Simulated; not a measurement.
A series of runs on InGa2N3 (Cmc2_1).

The structure is orthorhombic, space group Cmc2_1 (No. 36). The conventional cell has a = 10.009 Å, b = 5.773 Å, c = 5.390 Å, α = 90.00°, β = 90.00°, γ = 90.00°. Nearest to In lie 4 N at 2.18 to 2.19 Å. Ga has 4 N at 1.97 to 1.98 Å nearest. Nearest to N lie 3 Ga at 1.97 to 1.98 Å and 1 In at 2.18 Å. Nearest to N lie 2 Ga at 1.97 Å and 2 In at 2.18 to 2.19 Å. Farther neighbours and most contacts between anions are not listed.

```yaml
crystal:
  lattice:
    - [5.00434, -2.88652, 0.00000]
    - [5.00434, 2.88652, 0.00000]
    - [0.00000, 0.00000, 5.39030]
  atoms:
    - { symbol: In, position: [0.32527, 0.67473, 0.98970] }
    - { symbol: In, position: [0.67473, 0.32527, 0.48970] }
    - { symbol: Ga, position: [0.00709, 0.33385, 0.99257] }
    - { symbol: Ga, position: [0.66615, 0.99291, 0.99257] }
    - { symbol: Ga, position: [0.99291, 0.66615, 0.49257] }
    - { symbol: Ga, position: [0.33385, 0.00709, 0.49257] }
    - { symbol: N, position: [0.02683, 0.33368, 0.35888] }
    - { symbol: N, position: [0.66632, 0.97318, 0.35888] }
    - { symbol: N, position: [0.97318, 0.66632, 0.85888] }
    - { symbol: N, position: [0.33368, 0.02683, 0.85888] }
    - { symbol: N, position: [0.30745, 0.69256, 0.39539] }
    - { symbol: N, position: [0.69256, 0.30745, 0.89539] }
```

The cell and positions are those that the Materials Project relaxed with its own functionals (PBE, PBE+U or r2SCAN), kept fixed.

Gaps on one mesh (3×3×2 mesh, 649 empty bands, screening to 150 eV, PAW set soft_1 files) as the start is changed. Program: an electronic-structure code.

```
          run  U (eV)  start gap (eV)  G0W0 gap (eV)
          PBE       0           0.892          1.530
PBE+U(Ga-d,4)       4           0.919          1.544
PBE+U(Ga-d,8)       8           0.939          1.559
```

Question: Fit the last column against U by a straight line and predict the withheld run, PBE+U(Ga-d,5) (U = 5). How good is the prediction?

Least squares: the means are x = 4 and y = 1.544 eV; Σ(x − x̄)(y − ȳ) = 0.1182 and Σ(x − x̄)² = 32, so the slope is 0.003693.

G0W0: 1.530 +0.00369 x eV, with an r.m.s. residual of 0.000 eV. It predicts 1.548 eV; the run gave 1.548 eV, a miss of +0.000 eV, 0 % of the range of the series. The prediction is good.

The slopes are 0.006 (start) and 0.004 (G0W0) eV per unit.

Limits: not at the basis limit; no spin-orbit coupling; coarse k mesh.

Measured cost of this study's runs, whether or not they are used above (G0W0, InGa2N3, 12 atoms, k-mesh 3×3×2, cutoff 420 eV, 649 empty bands, screening cutoff 150 eV, contour deformation), all on 1 × NVIDIA H100 80GB HBM3 (shared by up to 6 runs) with 2 threads of AMD EPYC 7R13 (Zen 3), shared host:

| level | runs | wall time |
| --- | --- | --- |
| PBE | 1 | 37 s |
| PBE+U | 3 | 20 to 26 s each |

[Paths, hosts, dates, memory and timing lines, banners, echoed tables and standing remarks are left out of the program output.]

[Logs are printed without paths, hosts, clocks, repeated set-up lines and the standing remarks that a program may print on its own settings, such as how far it seeks lower states.]

[Runs of the session that timed out or met a known fault of the program may be left out.]

[Cells called generated may have been cut or substituted from an entry of the Crystallography Open Database or the Materials Project.]

[Hosts, paths, dates, database ids (printed as entryN), source tags and the programs' standing remarks are cut or masked in the printed files.]
